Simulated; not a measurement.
# BAs (F-43m) under biaxial strain in the (111) plane

Wanted: the shifts of the zone-centre modes of BAs (F-43m) with strain.

Main program and level: unnamed code; DFT LDA, scalar-relativistic, plane waves, PAW; PAW set soft_1.

### 1. Set-up

It takes space group F-43m (No. 216, cubic). The conventional cell has a = 4.777 Å, b = 4.777 Å, c = 4.777 Å, α = 90.00°, β = 90.00°, γ = 90.00°. B has 4 As at 2.07 Å nearest. As has 4 B at 2.07 Å nearest. Farther neighbours are not listed.

As a file:

```cif
data_structure
_symmetry_space_group_name_H-M 'F-43m'
_symmetry_Int_Tables_number 216
_cell_length_a 4.7770
_cell_length_b 4.7770
_cell_length_c 4.7770
_cell_angle_alpha 90.000
_cell_angle_beta 90.000
_cell_angle_gamma 90.000
_cell_volume 109.01
loop_
_atom_site_label
_atom_site_type_symbol
_atom_site_symmetry_multiplicity
_atom_site_Wyckoff_symbol
_atom_site_fract_x
_atom_site_fract_y
_atom_site_fract_z
_atom_site_occupancy
B1 B 4 a 0.00000 0.00000 0.00000 1
As1 As 4 c 0.25000 0.25000 0.25000 1
```

### 2. Bringing the structure to rest

The cell and atoms are relaxed, since residual forces and stress would shift the frequencies.

The input, input.yaml:

```yaml
crystal:
  lattice:
    - [0.0, 2.3885, 2.3885]
    - [2.3885, 0.0, 2.3885]
    - [2.3885, 2.3885, 0.0]
  atoms:
    - { symbol: B, position: [0.0, 0.0, 0.0] }
    - { symbol: As, position: [0.75, 0.75, 0.75] }
kpoints:
  mp_grid: { grid: [10, 10, 10] }
hamiltonian:
  xc: lda
  pseudopotentials: { kind: paw, paw: { folder: soft_1 }, xc_functional: pbe }
scf:
  occupations: { method: gaussian, width: 0.02 }
output:
  forces: true
  stress: true
  eigenvalues: true
relax:
  adjacent_minimum: "off"
  f_tol: 0.005
  max_steps: 80
  cell: { stress_tol: 0.05 }
```

On the command line:

```
$ dft run input.yaml --threads 4 --pin off --max-ram 10240MiB --backend cpu --events-out ev --progress --plain --runs-dir out
```

Numbers of over 12 decimals in the logs are rounded to 6 here.

Log:

```text
Engine: dft, x86_64-unknown-linux-gnu
Pseudopotentials: kind: paw
Pseudopotential: B, paw, valence charge 3, recommended cutoff 420 eV (normal), soft_1/B.paw
Pseudopotential: As, paw, valence charge 15, recommended cutoff 420 eV (normal), soft_1/As.paw
Functional definition: SPW92
  exchange = slater_x
  correlation = pw_c
Crystal: 2 atoms, lattice volume = 27.252 Å³
Basis set: ecut = 420 eV, 531 PW (Γ)
Bands: 13, of which v1, the nominal top of the filled ones, is band 9 counted from 1 (8 counted from 0)
Symmetry: 24 space group operations
Space group: F-43m (ITA 216), of the structure as read, at distance tolerance 3.0e-5 Å
k-points: 47 of 1000 (time reversal used)
Non-local potential: B, projectors of the file, l = 0: 2, l = 1: 2, l = 2: 1
Non-local potential: As, projectors of the file, l = 0: 2, l = 1: 2, l = 2: 3, l = 3: 1
PAW form: soft (Blöchl's): semilocal exchange-correlation on the pseudo side does not see the compensation charge
PAW frozen core: B, regenerated for the run's functional, and the local potential with it (the file was generated under x = pbe(κ = 0.804, μ = 0.219515), c = pbe(β = 0.066725))
PAW frozen core: As, regenerated for the run's functional, and the local potential with it (the file was generated under x = pbe(κ = 0.804, μ = 0.219515), c = pbe(β = 0.066725))
PAW one-centre angular grid: B, 110 points (default); XC on 64 Gauss nodes
PAW one-centre angular grid: As, 590 points (default); XC on 64 Gauss nodes
Initial density: superposition of atomic densities (chi_scale 0.1, normalization cell, long waves kept (reshape's long-wave potential 0.00 eV rms))
Initial wavefunctions: pseudopotential atomic-orbital guess
Functional: x = slater, c = lda
SCF iter   1: F=—  HF=-4924.176126 eV  |F-HF|=—  |Δ(HF+E_count)|=         —  Δρ=7.48e-2  dr2=1.97e0  ethr=3.10e-3  ⟨swp⟩=5.7  Hψ=3445  notcnv=0
preconditioner: auto → none  [insulator: Δε(μ)=1.776 eV  Ē_g=12.423 eV  σ=0.020 eV  W_gap=1.00  n_scr=8 (ndim 8)  ℏωp=20.1 eV  f_vac=0.000  D(μ)=0.00/eV (n_scr^D=0)  ε∞_Penn≈3.6]
SCF iter   2: F=—  HF=-4923.572552 eV  |F-HF|=—  |Δ(HF+E_count)|=   6.04e-1  Δρ=2.49e-2  dr2=1.50e-1  ethr=3.10e-3  ⟨swp⟩=2.9  Hψ=1397  notcnv=0
SCF iter   3: F=—  HF=-4923.530083 eV  |F-HF|=—  |Δ(HF+E_count)|=   4.25e-2  Δρ=1.01e-2  dr2=1.90e-2  ethr=8.34e-4  ⟨swp⟩=2.1  Hψ=966  notcnv=0
SCF iter   4: F=—  HF=-4923.526539 eV  |F-HF|=—  |Δ(HF+E_count)|=   3.54e-3  Δρ=4.29e-3  dr2=3.90e-3  ethr=1.06e-4  ⟨swp⟩=2.7  Hψ=1172  notcnv=0
SCF iter   5: F=—  HF=-4923.525287 eV  |F-HF|=—  |Δ(HF+E_count)|=   1.25e-3  Δρ=1.03e-3  dr2=1.92e-4  ethr=2.17e-5  ⟨swp⟩=2.9  Hψ=1196  notcnv=0
SCF iter   6: F=—  HF=-4923.525253 eV  |F-HF|=—  |Δ(HF+E_count)|=   3.32e-5  Δρ=1.26e-4  dr2=2.39e-6  ethr=1.07e-6  ⟨swp⟩=2.2  Hψ=1041  notcnv=0
SCF iter   7: F=—  HF=-4923.525253 eV  |F-HF|=—  |Δ(HF+E_count)|=   2.84e-8  Δρ=6.70e-6  dr2=7.12e-9  ethr=5.56e-10  ⟨swp⟩=3.6  Hψ=2775  notcnv=0
SCF iter   8: F=-4923.525253 eV  HF=-4923.525253 eV  |F-HF|=4.55e-12  |Δ(HF+E_count)|=   1.27e-9  Δρ=3.28e-7  dr2=1.41e-11  ethr=3.96e-11  ⟨swp⟩=2.0  Hψ=1863  notcnv=0
SCF 1 converged in 8 iterations: F = -4923.525253 eV  dr2 = 1.41e-11
  greatest PAW one-centre occupation: 0.999 electrons in one spin orbital (limit 2), on the As atom at site 1 (counted from 0), in its partial waves of l = 2
relax step   1: F+E_penalty+E_count = -4923.52525330 eV  Δ(F+E_penalty+E_count) = +0.000e0 eV  max|allowed force component| = 2.712e-16 eV/Å  Δτ_max = 0.0000 Å  P = -3.962 GPa  Ω = 27.252 Å³  (8 SCF iters, dr2 threshold 1.00e-7 eV, accepted)
Crystal: 2 atoms, lattice volume = 26.690 Å³
Initial density: handed on by an earlier stage of this run
Initial wavefunctions: those handed on with the density
iter 1 solved again at ethr=2.43e-5 eV; its pass at ethr=3.10e-3 eV (dr2=4.38e-3 eV) is discarded
SCF iter   1: F=—  HF=-4923.536067 eV  |F-HF|=—  |Δ(HF+E_count)|=         —  Δρ=3.34e-3  dr2=4.41e-3  ethr=2.43e-5  ⟨swp⟩=1.1  Hψ=4139  notcnv=0
preconditioner: auto → none  [insulator: Δε(μ)=1.138 eV  Ē_g=12.506 eV  σ=0.020 eV  W_gap=1.00  n_scr=8 (ndim 8)  ℏωp=20.3 eV  f_vac=0.000  D(μ)=0.00/eV (n_scr^D=0)  ε∞_Penn≈3.6]
SCF iter   2: F=—  HF=-4923.534631 eV  |F-HF|=—  |Δ(HF+E_count)|=   1.44e-3  Δρ=7.97e-4  dr2=2.13e-4  ethr=2.43e-5  ⟨swp⟩=2.4  Hψ=975  notcnv=0
SCF iter   3: F=—  HF=-4923.534561 eV  |F-HF|=—  |Δ(HF+E_count)|=   7.01e-5  Δρ=2.69e-4  dr2=2.15e-5  ethr=1.18e-6  ⟨swp⟩=2.5  Hψ=924  notcnv=0
SCF iter   4: F=—  HF=-4923.534555 eV  |F-HF|=—  |Δ(HF+E_count)|=   5.65e-6  Δρ=7.99e-5  dr2=1.98e-6  ethr=1.20e-7  ⟨swp⟩=2.1  Hψ=1032  notcnv=0
SCF iter   5: F=-4923.534555 eV  HF=-4923.534555 eV  |F-HF|=2.07e-8  |Δ(HF+E_count)|=   5.17e-7  Δρ=1.75e-5  dr2=5.19e-8  ethr=1.11e-9  ⟨swp⟩=5.4  Hψ=2882  notcnv=0
SCF 2 converged in 5 iterations: F = -4923.534555 eV  dr2 = 5.19e-8
relax step   2: F+E_penalty+E_count = -4923.53455472 eV  Δ(F+E_penalty+E_count) = -9.301e-3 eV  max|allowed force component| = 4.626e-17 eV/Å  Δτ_max = 0.0000 Å  P = -1.101 GPa  Ω = 26.690 Å³  energy of the carried Pulay correction = +3.259e-4 eV  (5 SCF iters, dr2 threshold 2.00e-7 eV, accepted)
Crystal: 2 atoms, lattice volume = 26.480 Å³
iter 1 solved again at ethr=3.66e-6 eV; its pass at ethr=3.10e-3 eV (dr2=6.58e-4 eV) is discarded
SCF iter   1: F=—  HF=-4923.535598 eV  |F-HF|=—  |Δ(HF+E_count)|=         —  Δρ=1.29e-3  dr2=6.54e-4  ethr=3.66e-6  ⟨swp⟩=1.4  Hψ=3810  notcnv=0
preconditioner: auto → none  [insulator: Δε(μ)=1.115 eV  Ē_g=12.570 eV  σ=0.020 eV  W_gap=1.00  n_scr=8 (ndim 8)  ℏωp=20.4 eV  f_vac=0.000  D(μ)=0.00/eV (n_scr^D=0)  ε∞_Penn≈3.6]
SCF iter   2: F=—  HF=-4923.535383 eV  |F-HF|=—  |Δ(HF+E_count)|=   2.16e-4  Δρ=3.02e-4  dr2=2.97e-5  ethr=3.63e-6  ⟨swp⟩=2.0  Hψ=948  notcnv=0
SCF iter   3: F=—  HF=-4923.535373 eV  |F-HF|=—  |Δ(HF+E_count)|=   9.35e-6  Δρ=1.05e-4  dr2=3.17e-6  ethr=1.65e-7  ⟨swp⟩=2.4  Hψ=914  notcnv=0
SCF iter   4: F=—  HF=-4923.535373 eV  |F-HF|=—  |Δ(HF+E_count)|=   6.37e-7  Δρ=3.35e-5  dr2=3.53e-7  ethr=1.76e-8  ⟨swp⟩=2.1  Hψ=1035  notcnv=0
SCF iter   5: F=-4923.535372 eV  HF=-4923.535372 eV  |F-HF|=3.07e-9  |Δ(HF+E_count)|=   9.86e-8  Δρ=7.51e-6  dr2=1.04e-8  ethr=1.11e-9  ⟨swp⟩=5.0  Hψ=2810  notcnv=0
SCF 3 converged in 5 iterations: F = -4923.535372 eV  dr2 = 1.04e-8
relax step   3: F+E_penalty+E_count = -4923.53537246 eV  Δ(F+E_penalty+E_count) = -8.177e-4 eV  max|allowed force component| = 1.139e-16 eV/Å  Δτ_max = 0.0000 Å  P = +0.050 GPa  Ω = 26.480 Å³  energy of the carried Pulay correction = +4.495e-4 eV  (5 SCF iters, dr2 threshold 2.00e-7 eV, accepted)
Initial wavefunctions: pseudopotential atomic-orbital guess (no wavefunctions were taken with the density)
iter 1 solved again at ethr=4.95e-8 eV; its pass at ethr=3.10e-3 eV (dr2=8.91e-6 eV) is discarded
SCF iter   1: F=—  HF=-4923.534962 eV  |F-HF|=—  |Δ(HF+E_count)|=         —  Δρ=5.10e-5  dr2=1.07e-7  ethr=4.95e-8  ⟨swp⟩=3.0  Hψ=5176  notcnv=0
preconditioner: auto → none  [insulator: Δε(μ)=1.105 eV  Ē_g=12.569 eV  σ=0.020 eV  W_gap=1.00  n_scr=8 (ndim 8)  ℏωp=20.4 eV  f_vac=0.000  D(μ)=0.00/eV (n_scr^D=0)  ε∞_Penn≈3.6]
SCF iter   2: F=—  HF=-4923.534962 eV  |F-HF|=—  |Δ(HF+E_count)|=   2.49e-7  Δρ=2.60e-5  dr2=3.28e-8  ethr=5.93e-10  ⟨swp⟩=2.0  Hψ=930  notcnv=0
SCF iter   3: F=—  HF=-4923.534962 eV  |F-HF|=—  |Δ(HF+E_count)|=   2.05e-8  Δρ=6.27e-6  dr2=3.73e-9  ethr=1.82e-10  ⟨swp⟩=2.6  Hψ=803  notcnv=0
SCF iter   4: F=—  HF=-4923.534962 eV  |F-HF|=—  |Δ(HF+E_count)|=  1.90e-10  Δρ=1.21e-6  dr2=1.17e-10  ethr=2.07e-11  ⟨swp⟩=2.0  Hψ=1026  notcnv=0
SCF iter   5: F=-4923.534962 eV  HF=-4923.534962 eV  |F-HF|=4.55e-12  |Δ(HF+E_count)|=  4.64e-11  Δρ=2.80e-7  dr2=3.32e-12  ethr=1.00e-12  ⟨swp⟩=5.3  Hψ=2288  notcnv=0
SCF 4 converged in 5 iterations: F = -4923.534962 eV  dr2 = 3.32e-12
relax step   4: F+E_penalty+E_count = -4923.53496194 eV  Δ(F+E_penalty+E_count) = +4.105e-4 eV  max|allowed force component| = 1.168e-16 eV/Å  Δτ_max = 0.0000 Å  P = +0.030 GPa  Ω = 26.480 Å³  stress off target by 3.05e-2 GPa  SCF on the basis re-selected at this cell (its energy is not comparable with the rows above)  (5 SCF iters)
basis re-selected at this cell: Δ(F+E_penalty+E_count) = +4.105e-4 eV, ΔP = -0.019 GPa vs the last step (what re-selecting the basis moved, of the pressure what is left beyond the Pulay correction that the steps carried, after the strain that the cell walked since its last selection, with what the two solves' SCF thresholds leave and, on support functions, any second-order correction that the steps lacked; it is no m [...]
SCF converged after 5 iterations
Free energy (F): -4923.534962 eV
Harris-Foulkes:  -4923.534962 eV  (|F-HF|=4.55e-12)
Internal energy: -4923.534962 eV  (E = F + TS)
E sigma→0 (E₀):  -4923.534962 eV
Fermi energy:    11.416131 eV
--- Per-component energies (eV) ---
  E_band       = -217.307672
  E_kinetic    = 148.596175
  E_local      = -1936.323022  (includes V_loc(G=0)·N_el)
  E_nonlocal   = -380.006015
  E_hartree    = 1093.291974
  E_xc         = -103.486034
  E_vxc        = -113.376947  (∫ρ·V_xc dr)
  E_paw        = -2005.330855  (= ΣΔE_a)
  E_vpaw       = -122.781747  (= ΣTr[D̂ρ^β])
  E_aug_tail   = -0.000004  (compensation charges beyond the density's cutoff)
  E_ewald      = -1742.398245
  E_core_change = 2.121063  (= ΣΔE_core)
  E_smearing   = -0.000000  (= −TS)
  E_closure    = 0.000000  (closes the sum)
  Σ components = -4923.534962   (vs F -4923.534962, Δ=0.00e0)
--- Forces (eV/Å), atoms counted from 1 ---
  atom   1  B     -0.00000000     0.00000000     0.00000000
  atom   2  As     0.00000000     0.00000000     0.00000000
  max |Σ_I F_I| component: 2.84e-16 eV/Å
--- Stress (GPa, compression-positive) ---
        0.030487       0.000000       0.000000
        0.000000       0.030487       0.000000
        0.000000       0.000000       0.030487
  P = ⅓ Tr σ = 0.0305 GPa (0.305 kbar)
--- Band table (eV; the first three rows and the last of 47) ---
  k-point 0: bands = [... 5 lower, -4.7887, 10.8638, 10.8638, 10.8638, 14.1535, 14.1535, 14.1535, 15.8767]
  k-point 1: bands = [... 5 lower, -4.6210, 9.4565, 10.5528, 10.5528, 14.3424, 14.5618, 14.5618, 16.6913]
  k-point 2: bands = [... 5 lower, -4.1257, 7.0528, 9.9637, 9.9637, 14.1777, 15.2925, 15.2925, 18.2135]
  k-point 46: bands = [... 5 lower, -0.3715, 2.7436, 5.3306, 5.5883, 15.3778, 15.7239, 18.8422, 18.8445]
--- Relaxed structure (3 steps of the walk, 3 accepted, 1 SCFs on fresh bases) ---
  F+E_penalty+E_count = -4923.53496194 eV   max|allowed force component| = 1.168e-16 eV/Å   (the final SCF, on the basis selected at the relaxed cell)
  cell:  # Å, volume = 26.4799 Å³
    - [0, 2.365713, 2.365713]
    - [2.365713, 0, 2.365713]
    - [2.365713, 2.365713, 0]
  atoms:
    - { symbol: B, position: [0, 0, 0] }
    - { symbol: As, position: [0.75, 0.75, 0.75] }
```

Run time: 11 s. Hardware: 4 threads of Intel Xeon at 2.50GHz (Skylake/Cascade Lake), shared host; peak memory 0.34 GiB.

The steps of the relaxation:

```csv
step,energy less that of the first step (eV),largest force component (eV/Å),pressure (GPa),volume (Å³)
1,0.0000,0.0000,-3.96,27.25
2,-0.0093,0.0000,-1.10,26.69
3,-0.0101,0.0000,0.05,26.48
4*,-0.0097,0.0000,0.03,26.48
```

Relaxation steps marked * repeat the geometry before them on a plane-wave basis chosen anew for their cell, so energy and pressure can jump there.

The run keeps the 24 symmetry operations that it works with, so distortions that break them were not tested.

```csv
"conventional cell, symmetrised",before,after,change
a (Å),4.777,4.731,-1.0 %
b (Å),4.777,4.731,-1.0 %
c (Å),4.777,4.731,-1.0 %
volume (Å³/atom),13.63,13.24,-2.8 %
```

Final coordinates:

```xyz
2
Lattice="0.0000 2.3657 2.3657 2.3657 0.0000 2.3657 2.3657 2.3657 0.0000" Properties=species:S:1:pos:R:3 pbc="T T T"
B     0.0000    0.0000    0.0000
As    3.5486    3.5486    3.5486
```

This step gave:

```yaml
pressure: 0.03049 GPa
gap_on_the_k_mesh: 1.105 eV
volume_per_atom: 13.24 Å³
```

In this step the volume went from 13.63 to 13.24 Å³/atom.

### 3. Tight relaxation

Phonons need small forces and stress, so the relaxation is finished with tight tolerances on 12×12×12 k points.

input.yaml, the sections that differ from step 2:

```yaml
crystal:
  lattice:
    - [0.0, 2.365712656, 2.365712656]
    - [2.365712656, 0.0, 2.365712656]
    - [2.365712656, 2.365712656, 0.0]
  atoms:
    - { symbol: B, position: [0.0, 0.0, 0.0] }
    - { symbol: As, position: [0.75, 0.75, 0.75] }
kpoints:
  mp_grid: { grid: [12, 12, 12] }
scf:
  occupations: { method: fixed }
relax:
  adjacent_minimum: "off"
  f_tol: 0.001
  max_steps: 60
  cell: { stress_tol: 0.01 }
# hamiltonian, output: as in step 2
```

Log:

```text
[...]
Crystal: 2 atoms, lattice volume = 26.480 Å³
Basis set: ecut = 420 eV, 531 PW (Γ)
Bands: 13, of which v1, the nominal top of the filled ones, is band 9 counted from 1 (8 counted from 0)
Symmetry: 24 space group operations
[...]
k-points: 72 of 1728 (time reversal used)
[...]
k-point 71: bands = [... 5 lower, -0.3559, 2.8085, 5.1897, 5.4934, 16.0706, 16.8735, 17.6338, 18.0903]
--- Relaxed structure (2 steps of the walk, 2 accepted, 1 SCFs on fresh bases) ---
[...]
cell:  # Å, volume = 26.4838 Å³
    - [0, 2.365831, 2.365831]
    - [2.365831, 0, 2.365831]
    - [2.365831, 2.365831, 0]
  atoms:
    - { symbol: B, position: [0, 0, 0] }
    - { symbol: As, position: [0.75, 0.75, 0.75] }
[key lines of the parts left out:]
SCF converged after 5 iterations
Free energy (F): -4923.535284 eV
Fermi energy:    10.861210 eV
P = ⅓ Tr σ = 0.0091 GPa (0.091 kbar)
```

The job ended after 10 s (4 threads; peak memory 0.36 GiB; 20 s of CPU time).

Little changed from the start: no atom moved by 0.005 Å and no cell edge by 0.1 %.

Numbers from this step:

- pressure: 0.009110 GPa
- gap on the k-mesh: 1.111 eV

The forces vanish by symmetry and the pressure is 0.009 GPa, within the tolerances set. The cell now holds 13.24 Å³/atom.

(Continued in part 2 of 3.)

[Logs are printed without paths, hosts, clocks, repeated set-up lines and the standing remarks that a program may print on its own settings, such as how far it seeks lower states.]

[Hosts, paths, dates, database ids (printed as entryN), source tags and the programs' standing remarks are cut or masked in the printed files.]
